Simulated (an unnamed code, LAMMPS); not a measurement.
## Glassy 45P2O5-55ZnO (mol %) (85 atoms): cheaper and dearer calculations compared

One fixed geometry of glassy 45P2O5-55ZnO (mol %) (85 atoms) is solved on a ladder of settings. A setting counts as converged where the r.m.s. difference of forces stays under 1 % of the r.m.s. force.

Method: Kohn-Sham DFT, PBE, PAW (set soft_2), plane waves, in the unnamed code.

## 1. The structure

The cell holds 85 atoms: 18 P, 11 Zn and 56 O. Cell: a = 10.560 Å, b = 10.560 Å, c = 10.560 Å, α = 90.0°, β = 90.0°, γ = 90.0°. 85 atoms (18 P, 11 Zn, 56 O) placed at random at 3.06 g/cm³, melted at 4000 K for 10 ps at fixed volume with the Morse and Coulomb pair potential with partial charges (Pedone, Malavasi, Menziani, Cormack and Segre, J. Phys. Chem. B 110, 11780 (2006)). Quenched from 4000 K to 300 K at 500 K/ps and fixed volume, held 10 ps at zero pressure, then minimised at fixed cell.

Before any run, some limits are plain. The quench rate of 500 K/ps is many orders above laboratory rates, so the cell is likely richer in defects and strain than a real sample. The network of bonds at the start is that of the classical potential that made the cell, and needn't be the one that DFT or experiment would give. The Brillouin zone is sampled at Γ only, in a cell whose shortest periodic width is 11 Å.

## 2. The classical run that made the cell

A classical potential makes the cell.

This step: classical MD, Morse and Coulomb pair potential with partial charges (Pedone, Malavasi, Menziani, Cormack and Segre, J. Phys. Chem. B 110, 11780 (2006)) (LAMMPS 22 Jul 2025 - Update 4).

in.lmp reads:

```
# melt-quench of P18Zn11O56
units metal
atom_style charge
boundary p p p
region box block 0 10.5666 0 10.5666 0 10.5666
create_box 3 box
mass 1 30.9738   # P
mass 2 65.3800   # Zn
mass 3 15.9990   # O
create_atoms 1 random 18 671749 NULL overlap 1.5 maxtry 2000
create_atoms 2 random 11 671756 NULL overlap 1.5 maxtry 2000
create_atoms 3 random 56 671763 NULL overlap 1.5 maxtry 2000
pair_style hybrid/overlay pedone 5.5 coul/long 8.0
pair_coeff * * coul/long
pair_coeff 1 3 pedone 0.831326 2.585833 1.800790 1   # P-O
pair_coeff 2 3 pedone 0.001221 3.150679 2.851850 1   # Zn-O
pair_coeff 3 3 pedone 0.042395 1.379316 3.618701 22   # O-O
set type 1 charge 3
set type 2 charge 1.2
set type 3 charge -1.2
kspace_style pppm 1.0e-4
neigh_modify delay 0 every 1 check yes
thermo_style custom step time temp pe press density
thermo_modify norm yes
timestep 0.002
thermo 100
min_style cg
minimize 1e-4 1e-4 200 2000
reset_timestep 0
velocity all create 4000 671750 mom yes dist gaussian
fix lim all nve/limit 0.05
fix lan all langevin 4000 4000 0.2 671751 zero yes
thermo 500
run 1000 post no
# [... 10 lines left out ...]
thermo 1666
fix md all npt temp 300 300 0.2 iso 0 0 2
run 5000 post no
unfix md
thermo 100
min_style cg
minimize 0 1e-3 2000 20000
write_dump all custom glass.dump id type xs ys zs modify sort id
```

On the command line:

```console
$ lmp -in in.lmp -log none -nocite
```

Numbers of over 12 decimals in the logs are rounded to 6 here.

The program printed:

```text
LAMMPS (22 Jul 2025 - Update 4)
Created orthogonal box = (0 0 0) to (10.5666 10.5666 10.5666)
Created 18 atoms
Created 11 atoms
Created 56 atoms
PPPM initialization ...
  G vector (1/distance) = 0.38527407
  grid = 12 12 12
  estimated relative force accuracy = 6.1101022e-05
   Step          Time           Temp          PotEng         Press         Density
         0   0              0              1.8329012      918198.8       3.057972
        95   0.19           0             -18.872978      16162.573      3.057972
Minimization stats:
  Stopping criterion = energy tolerance
[... 37 lines left out ...]
     13328   26.656         264.10521     -19.069365     -6985.3461      3.0614648
     14700   29.4           339.91151     -19.064963      12808.921      3.063687
   Step          Time           Temp          PotEng         Press         Density
     14700   29.4           339.91151     -19.064964      12808.88       3.063687
     14715   29.43          339.91151     -19.107085      1461.4778      3.063687
Minimization stats:
  Stopping criterion = linesearch alpha is zero
  Energy initial, next-to-last, final =
     -19.0649635270328  -19.1070853798429  -19.1070853798429
  Force two-norm initial, final = 17.89348 0.90439728
  Iterations, force evaluations = 15 65
```

## 3. Plane-wave single point

The first run fixes the reference, at a cutoff of 420 eV.

input.yaml reads:

```yaml
crystal:
  lattice:
    - [10.56003, 0.0, 0.0]
    - [0.0, 10.56003, 0.0]
    - [0.0, 0.0, 10.56003]
  atoms:
    - { symbol: P, position: [0.59262, 0.94055, 0.50962] }
    - { symbol: P, position: [0.36166, 0.31658, 0.44019] }
    - { symbol: P, position: [0.75358, 0.93453, 0.26071] }
    - { symbol: P, position: [0.3999, 0.15807, 0.19624] }
    - { symbol: P, position: [0.62264, 0.31655, 0.8619] }
    - { symbol: P, position: [0.09634, 0.97269, 0.48388] }
    - { symbol: P, position: [0.11453, 0.31986, 0.78938] }
    - { symbol: P, position: [0.7507, 0.31551, 0.37338] }
    - { symbol: P, position: [0.85647, 0.96924, 0.86697] }
    - { symbol: P, position: [0.0849, 0.49859, 0.27664] }
    - { symbol: P, position: [0.62273, 0.06454, 0.02889] }
    - { symbol: P, position: [0.29768, 0.67759, 0.68623] }
    - { symbol: P, position: [0.09493, 0.96308, 0.04128] }
    - { symbol: P, position: [0.34891, 0.91206, 0.34292] }
    - { symbol: P, position: [0.68109, 0.5856, 0.46862] }
    - { symbol: P, position: [0.3862, 0.23196, 0.71122] }
    - { symbol: P, position: [0.11325, 0.59957, 0.88365] }
    - { symbol: P, position: [0.59579, 0.58548, 0.9846] }
    - { symbol: Zn, position: [0.88486, 0.67464, 0.09066] }
    - { symbol: Zn, position: [0.37657, 0.62338, 0.38888] }
    - { symbol: Zn, position: [0.25148, 0.95728, 0.76914] }
    - { symbol: Zn, position: [0.13605, 0.25288, 0.07524] }
    - { symbol: Zn, position: [0.93751, 0.72871, 0.34678] }
    - { symbol: Zn, position: [0.97207, 0.17062, 0.26098] }
    - { symbol: Zn, position: [0.70491, 0.71594, 0.72456] }
    - { symbol: Zn, position: [0.03424, 0.29945, 0.49017] }
    - { symbol: Zn, position: [0.84798, 0.21891, 0.66287] }
    - { symbol: Zn, position: [0.31411, 0.65142, 0.13764] }
    - { symbol: Zn, position: [0.51599, 0.85053, 0.81769] }
    - { symbol: O, position: [0.09326, 0.37675, 0.19998] }
    - { symbol: O, position: [0.61318, 0.06612, 0.57011] }
    - { symbol: O, position: [0.077, 0.08154, 0.12341] }
    - { symbol: O, position: [0.80619, 0.84693, 0.81408] }
    - { symbol: O, position: [0.35507, 0.79766, 0.74289] }
    - { symbol: O, position: [0.11089, 0.85196, 0.12729] }
    - { symbol: O, position: [0.52142, 0.1345, 0.12357] }
    - { symbol: O, position: [0.87717, 0.06372, 0.76314] }
    - { symbol: O, position: [0.73317, 0.31382, 0.77429] }
    - { symbol: O, position: [0.41318, 0.44537, 0.42074] }
    - { symbol: O, position: [0.08208, 0.24214, 0.90312] }
    - { symbol: O, position: [0.3616, 0.55539, 0.71875] }
    - { symbol: O, position: [0.22521, 0.94431, 0.41143] }
    - { symbol: O, position: [0.03063, 0.29643, 0.67764] }
    - { symbol: O, position: [0.10539, 0.45968, 0.83461] }
    - { symbol: O, position: [0.97457, 0.95014, 0.95384] }
    - { symbol: O, position: [0.63692, 0.20652, 0.95713] }
    - { symbol: O, position: [0.49662, 0.2832, 0.79146] }
    - { symbol: O, position: [0.84489, 0.042, 0.27036] }
    - { symbol: O, position: [0.40675, 0.26531, 0.5709] }
    - { symbol: O, position: [0.60446, 0.44642, 0.9271] }
    - { symbol: O, position: [0.22058, 0.30866, 0.45872] }
    - { symbol: O, position: [0.79862, 0.66342, 0.44346] }
    - { symbol: O, position: [0.36394, 0.02245, 0.24562] }
    - { symbol: O, position: [0.13298, 0.97288, 0.62273] }
    - { symbol: O, position: [0.05415, 0.10232, 0.43635] }
    - { symbol: O, position: [0.83237, 0.2721, 0.48499] }
    - { symbol: O, position: [0.60486, 0.84383, 0.61472] }
    - { symbol: O, position: [0.20225, 0.97183, 0.94703] }
    - { symbol: O, position: [0.5886, 0.6829, 0.87735] }
    - { symbol: O, position: [0.31219, 0.22038, 0.1045] }
    - { symbol: O, position: [0.98827, 0.64568, 0.93024] }
    - { symbol: O, position: [0.16832, 0.66848, 0.76414] }
    - { symbol: O, position: [0.70518, 0.45252, 0.40724] }
    - { symbol: O, position: [0.3871, 0.2316, 0.32254] }
    - { symbol: O, position: [0.28506, 0.69278, 0.54518] }
    - { symbol: O, position: [0.3587, 0.78676, 0.27889] }
    - { symbol: O, position: [0.21651, 0.55908, 0.27711] }
    - { symbol: O, position: [0.03322, 0.46972, 0.40737] }
    - { symbol: O, position: [0.71867, 0.60609, 0.05373] }
    - { symbol: O, position: [0.4591, 0.93235, 0.44] }
    - { symbol: O, position: [0.99346, 0.59548, 0.22024] }
    - { symbol: O, position: [0.2114, 0.60657, 0.98632] }
    - { symbol: O, position: [0.66156, 0.97458, 0.15317] }
    - { symbol: O, position: [0.67128, 0.57241, 0.61141] }
    - { symbol: O, position: [0.68002, 0.92368, 0.38922] }
    - { symbol: O, position: [0.75836, 0.02416, 0.96198] }
    - { symbol: O, position: [0.25585, 0.29002, 0.75349] }
    - { symbol: O, position: [0.48112, 0.59517, 0.06884] }
    - { symbol: O, position: [0.53659, 0.98342, 0.94408] }
    - { symbol: O, position: [0.00754, 0.86842, 0.44587] }
    - { symbol: O, position: [0.82234, 0.81696, 0.21805] }
    - { symbol: O, position: [0.63649, 0.23553, 0.34836] }
    - { symbol: O, position: [0.8385, 0.311, 0.2601] }
    - { symbol: O, position: [0.56742, 0.65331, 0.41354] }
    - { symbol: O, position: [0.36853, 0.09234, 0.72566] }
kpoints:
  mp_grid: { grid: [1, 1, 1] }
hamiltonian:
  xc: pbe
scf:
  occupations: { method: gaussian, width: 0.05 }
output:
  forces: true
  stress: true
  populations: true
  dos:
    method: { smearing: { sigma: 0.1 } }
    de: 0.1
    projected: { site_lists: { O: [O], P: [P], Zn: [Zn] } }
  eigenvalues: true
  write_density: true
  write_potential: true
  volumetric_format: npy
```

On the command line:

```console
$ dft run input.yaml --threads 8 --pin off --max-ram 15872MiB --backend cpu --events-out ev --progress --plain --runs-dir out
```

The program printed:

```text
Engine: dft, x86_64-unknown-linux-gnu
Pseudopotentials: kind: paw
Pseudopotential: P, paw, valence charge 5, recommended cutoff 420 eV (normal), P.paw
Pseudopotential: Zn, paw, valence charge 12, recommended cutoff 420 eV (normal), Zn.paw
Pseudopotential: O, paw, valence charge 6, recommended cutoff 420 eV (normal), O.paw
[... 5 lines on functional and potentials left out ...]
Crystal: 85 atoms, lattice volume = 1177.594 Å³
Basis set: ecut = 420 eV, 22983 PW (Γ), exchange–correlation on 144×144×144 points (8 copies of the dense FFT grid, shifted against one another)
Bands: 364, of which v1, the nominal top of the filled ones, is band 279 counted from 1 (278 counted from 0)
Symmetry: 1 space group operations
Space group: P1 (ITA 1), of the structure as read, at distance tolerance 1.1e-4 Å
k-points: 1
[... 7 lines on functional and potentials left out ...]
Initial density: superposition of atomic densities (neutral atoms: chi_scale 0, normalization atom), corrected by the library's trained network
Initial wavefunctions: pseudopotential atomic-orbital guess
Functional: x = pbe(κ = 0.804, μ = 0.219515), c = pbe(β = 0.066725)
SCF iter   1: F=—  HF=-81901.728055 eV  |F-HF|=—  |Δ(HF+E_count)|=         —  Δρ=4.60e-3  dr2=3.93e-1  ethr=1.77e-3  ⟨swp⟩=6.0  Hψ=1787  notcnv=0  defer=73
preconditioner: auto → Resta (q_TF=auto, 2.409 Å⁻¹)  ε∞=3.8  [insulator: Δε(μ)=2.201 eV  Ē_g=15.393 eV  σ=0.050 eV  W_gap=1.00  n_scr=256 (ndim 8)  ℏωp=25.6 eV  f_vac=0.209  D(μ)=0.00/eV (n_scr^D=0)  ε∞_Penn≈3.8]
SCF iter   2: F=—  HF=-81901.644867 eV  |F-HF|=—  |Δ(HF+E_count)|=   8.32e-2  Δρ=2.34e-3  dr2=9.68e-2  ethr=7.05e-5  ⟨swp⟩=3.0  Hψ=649  notcnv=0  defer=81
SCF iter   3: F=—  HF=-81901.622728 eV  |F-HF|=—  |Δ(HF+E_count)|=   2.21e-2  Δρ=1.04e-3  dr2=3.02e-2  ethr=1.73e-5  ⟨swp⟩=3.0  Hψ=511  notcnv=0  defer=81
SCF iter   4: F=—  HF=-81901.613340 eV  |F-HF|=—  |Δ(HF+E_count)|=   9.39e-3  Δρ=4.72e-4  dr2=3.31e-3  ethr=5.42e-6  ⟨swp⟩=3.0  Hψ=532  notcnv=0  defer=81
SCF iter   5: F=—  HF=-81901.612842 eV  |F-HF|=—  |Δ(HF+E_count)|=   4.97e-4  Δρ=2.65e-4  dr2=7.24e-4  ethr=5.93e-7  ⟨swp⟩=3.0  Hψ=798  notcnv=0  defer=78
SCF iter   6: F=—  HF=-81901.612723 eV  |F-HF|=—  |Δ(HF+E_count)|=   1.19e-4  Δρ=9.62e-5  dr2=9.84e-5  ethr=1.30e-7  ⟨swp⟩=2.0  Hψ=550  notcnv=0  defer=78
SCF iter   7: F=—  HF=-81901.614230 eV  |F-HF|=—  |Δ(HF+E_count)|=   1.51e-3  Δρ=4.27e-5  dr2=2.00e-5  ethr=1.76e-8  ⟨swp⟩=3.0  Hψ=676  notcnv=0  defer=78
SCF iter   8: F=—  HF=-81901.614237 eV  |F-HF|=—  |Δ(HF+E_count)|=   7.12e-6  Δρ=1.32e-5  dr2=2.40e-6  ethr=3.59e-9  ⟨swp⟩=2.0  Hψ=557  notcnv=0  defer=78
SCF iter   9: F=—  HF=-81901.614238 eV  |F-HF|=—  |Δ(HF+E_count)|=   1.29e-6  Δρ=8.28e-6  dr2=7.28e-7  ethr=4.30e-10  ⟨swp⟩=3.0  Hψ=567  notcnv=0  defer=78
SCF iter  10: F=—  HF=-81901.614238 eV  |F-HF|=—  |Δ(HF+E_count)|=   1.75e-8  Δρ=3.30e-6  dr2=1.38e-7  ethr=1.30e-10  ⟨swp⟩=3.0  Hψ=552  notcnv=0  defer=78
SCF iter  11: F=-81901.614238 eV  HF=-81901.614238 eV  |F-HF|=5.14e-9  |Δ(HF+E_count)|=   1.35e-8  Δρ=1.18e-6  dr2=2.08e-8  ethr=1.79e-11  ⟨swp⟩=25.0  Hψ=3643  notcnv=0
SCF 1 converged in 11 iterations: F = -81901.614238 eV  dr2 = 2.08e-8
  greatest PAW one-centre occupation: 0.993 electrons in one spin orbital (limit 2), on the Zn atom at site 25 (counted from 0), in its partial waves of l = 2
SCF converged after 11 iterations
Free energy (F): -81901.614238 eV
Harris-Foulkes:  -81901.614238 eV  (|F-HF|=5.14e-9)
Internal energy: -81901.614238 eV  (E = F + TS)
E sigma→0 (E₀):  -81901.614238 eV
Fermi energy:    5.047529 eV
--- Per-component energies (eV) ---
  E_band       = -2378.750612
  E_kinetic    = 12800.892278
  E_local      = -56025.812661  (includes V_loc(G=0)·N_el)
  E_nonlocal   = 10079.981214
  E_hartree    = 22196.132220
  E_xc         = -6755.817436
  E_vxc        = -6949.584870  (∫ρ·V_xc dr)
  E_paw        = -39321.845703  (= ΣΔE_a)
  E_vpaw       = -6676.625054  (= ΣTr[D̂ρ^β])
  E_aug_tail   = 0.137735  (compensation charges beyond the density's cutoff)
  E_ewald      = -24875.281886
  E_smearing   = -0.000000  (= −TS)
  E_closure    = -0.000000  (closes the sum)
  Σ components = -81901.614238   (vs F -81901.614238, Δ=0.00e0)
--- Forces (eV/Å), atoms counted from 1 ---
  atom   1  P      1.36032548     2.68140691     2.27262976
  atom   2  P     -3.69733451     3.23643818    -0.06706882
  atom   3  P      2.27003666     2.67324452    -0.26538304
  atom   4  P     -1.07162058     0.63647130    -0.54118838
  atom   5  P      2.14434150    -0.60899329    -0.25477910
  atom   6  P     -1.50306856    -0.55897622     1.67796061
  atom   7  P     -0.13659331     0.04722342     1.52882277
  atom   8  P     -2.37646727    -1.94598039    -1.44964122
  atom   9  P     -0.75173812     0.55095713    -1.37119264
  atom  10  P     -0.11593243    -1.37555499     0.96467349
  atom  11  P      0.22382386    -2.69044100    -1.92108109
  atom  12  P      1.97019753    -4.59212165    -0.88352848
  atom  13  P      1.42716821    -1.85359240     0.74210418
  atom  14  P     -0.01925197     0.76491119     1.27466906
[...]
atom  84  O     -1.38464101    -0.10391035    -0.96985150
  atom  85  O      0.91878624     0.36879615     0.19221511
  max |Σ_I F_I| component: 3.28e-5 eV/Å
--- Stress (GPa, compression-positive) ---
        4.023185       0.234589       0.339856
        0.234586       2.689338      -1.283447
        0.339854      -1.283449       1.268177
  P = ⅓ Tr σ = 2.6602 GPa (26.602 kbar)
--- Band table (eV) ---
  k-point 0: bands = ["-20.6803", "-20.4918", "-19.9269", "-19.6871", [... 348 levels ...], "13.1488", "13.2698", "13.3067", "13.3201", "13.3509", "13.4115", "13.4450", "13.5588", "13.5930", "13.6420", "13.6995", "13.7682"]
--- Löwdin populations: 85 sites ---
  site symbol       q [e]
     0      P      2.7918
     1      P      2.7400
     2      P      2.7481
[...]
84      O      6.8911
  spilling = 0.014933 (of n_electrons = 558.000000)
```

It took 4.8 s on 8 threads of AMD EPYC 9R45, shared host; peak memory 1.6 GiB.

The column dr2 measures how far the density is from self-consistency, as an energy; F and HF (Harris–Foulkes) agree once it is small.

Numbers from this run:

- free energy: -81901.6142 eV
- free energy per atom: -963.5484 eV/atom
- SCF cycles: 11
- pressure: 2.66 GPa
- r.m.s. force component: 1.158 eV/Å
- longest force: 5.074 eV/Å
- Fermi energy: 5.048 eV
- gap (highest filled to lowest empty level): 1.553 eV
- spilling of the projection: 0.01493

The r.m.s. force component of 1.2 eV/Å and the pressure of 2.7 GPa set the scale for the differences below.

## 4. Support functions low

The cell is solved in localised support functions.

This step: Kohn-Sham DFT, PBE, PAW (set soft_2), localised support functions (low) (unnamed code).

input.yaml, the sections that differ from step 3:

```yaml
scf:
  occupations: { method: gaussian, width: 0.05 }
  eigensolver: { kind: { support_functions: { accuracy: low } } }
  max_iter: 150
output:
  forces: true
  stress: true
  populations: true
  dos:
    method: { smearing: { sigma: 0.15 } }
    de: 0.1
    projected: { site_lists: { O: [O], P: [P], Zn: [Zn] } }
  eigenvalues: true
# crystal, kpoints, hamiltonian: as in step 3
```

The program printed:

```text
Warning: scf.eigensolver.kind.support_functions: disabling space-group detection — the functions' gradient is summed over unrotated k-points, so no spatial operation reduces the k-mesh or symmetrises the density; time reversal is kept, so that k and −k are solved as one point where they differ and the mesh holds both, and exact exchange and, on two spinor components, a DFT+U term hold to it where the run has them: [...]
settings of this run that can trade accuracy for cost: scf.eigensolver.kind.support_functions; scf.eigensolver.kind.support_functions.accuracy: low [...]
[...]
Crystal: 85 atoms, lattice volume = 1177.594 Å³
Basis set: ecut = 420 eV, 22983 PW (Γ), exchange–correlation on 150×150×150 points (8 copies of the dense FFT grid, shifted against one another)
Bands: 335, of which v1, the nominal top of the filled ones, is band 279 counted from 1 (278 counted from 0)
Symmetry: 1 space group operations
k-points: 1
[...]
SCF iter   1: F=—  HF=-81863.612560 eV  |F-HF|=—  |Δ(HF+E_count)|=         —  Δρ=1.30e-1  dr2=1.83e2  ethr=1.00e-1
[...]
SCF iter  14: F=—  HF=-81902.075315 eV  |F-HF|=—  |Δ(HF+E_count)|=   4.69e-3  Δρ=1.04e-4  dr2=8.83e-5  ethr=2.40e-8  κ⁻¹=1.6e-4(r=7)
SCF iter  15: F=-81902.078712 eV  HF=-81902.078718 eV  |F-HF|=6.98e-6  |Δ(HF+E_count)|=   3.40e-3  Δρ=2.97e-5  dr2=9.03e-6  ethr=1.58e-8
SCF 1 converged in 15 iterations: F = -81902.114095 eV  dr2 = 9.03e-6
[...]
output.dos: on the support functions the solved levels are converged up to 5.902 eV from the Fermi level, so that the curves end at 5.023 eV, below the run's highest bands: a larger scf.n_extra_bands or scf.max_iter (beside forces or a stress its default or more) can extend them
SCF converged after 15 iterations
Stability not checked: this state was not tested for a lower state beside it, because the mixer in use, unlike msr1, does not test its closes by its own steps (another_mixer; see scf.mixing.algorithm and scf.lower_state_search)
Free energy (F): -81902.114095 eV
[...]
Internal energy: -81902.114095 eV  (E = F + TS)
E sigma→0 (E₀):  -81902.114095 eV
Fermi energy:    5.047329 eV
[...]
Σ components = -81902.114095   (vs F -81902.114095, Δ=0.00e0)
--- Forces (eV/Å), atoms counted from 1 ---
  atom   1  P      1.36160122     2.68115042     2.27311641
  atom   2  P     -3.69706255     3.23711133    -0.06748840
  atom   3  P      2.27123172     2.67423344    -0.26600847
  atom   4  P     -1.07025938     0.63762076    -0.54142465
[...]
atom  85  O      0.91863113     0.36742743     0.19270647
  max |Σ_I F_I| component: 4.26e-3 eV/Å
--- Stress (GPa, compression-positive) ---
        4.034278       0.236578       0.339747
        0.236574       2.696626      -1.284353
        0.339747      -1.284356       1.274807
  P = ⅓ Tr σ = 2.6686 GPa (26.686 kbar)
--- Band table (eV) ---
[...]
--- Löwdin populations: 85 sites ---
  site symbol       q [e]
     0      P      2.7923
     1      P      2.7405
     2      P      2.7486
[...]
84      O      6.8906
  spilling = 0.014963 (of n_electrons = 558.000000)
[...]
```

The job ended after 48 s (8 threads; peak memory 2.8 GiB; 5.8 min of CPU time).

The program notes that the band table was not solved further than the SCF left it and it switched symmetry off.

Keys that differ from the reference: support_functions.accuracy = "low" and scf.max_iter = 150.

Forces differ from the reference by 1.4 meV/Å r.m.s., 0.12 % of their size, well within a tolerance of 1 %; the energy by -5.9 meV/atom. It took 48 s and 15 cycles; the reference's time can't be set against it, since the two runs asked for unlike analyses.

(Continued in part 2 of 3.)

[Logs are printed without paths, hosts, clocks, repeated set-up lines and the standing remarks that a program may print on its own settings, such as how far it seeks lower states.]

[Hosts, paths, dates, database ids (printed as entryN), source tags and the programs' standing remarks are cut or masked in the printed files.]
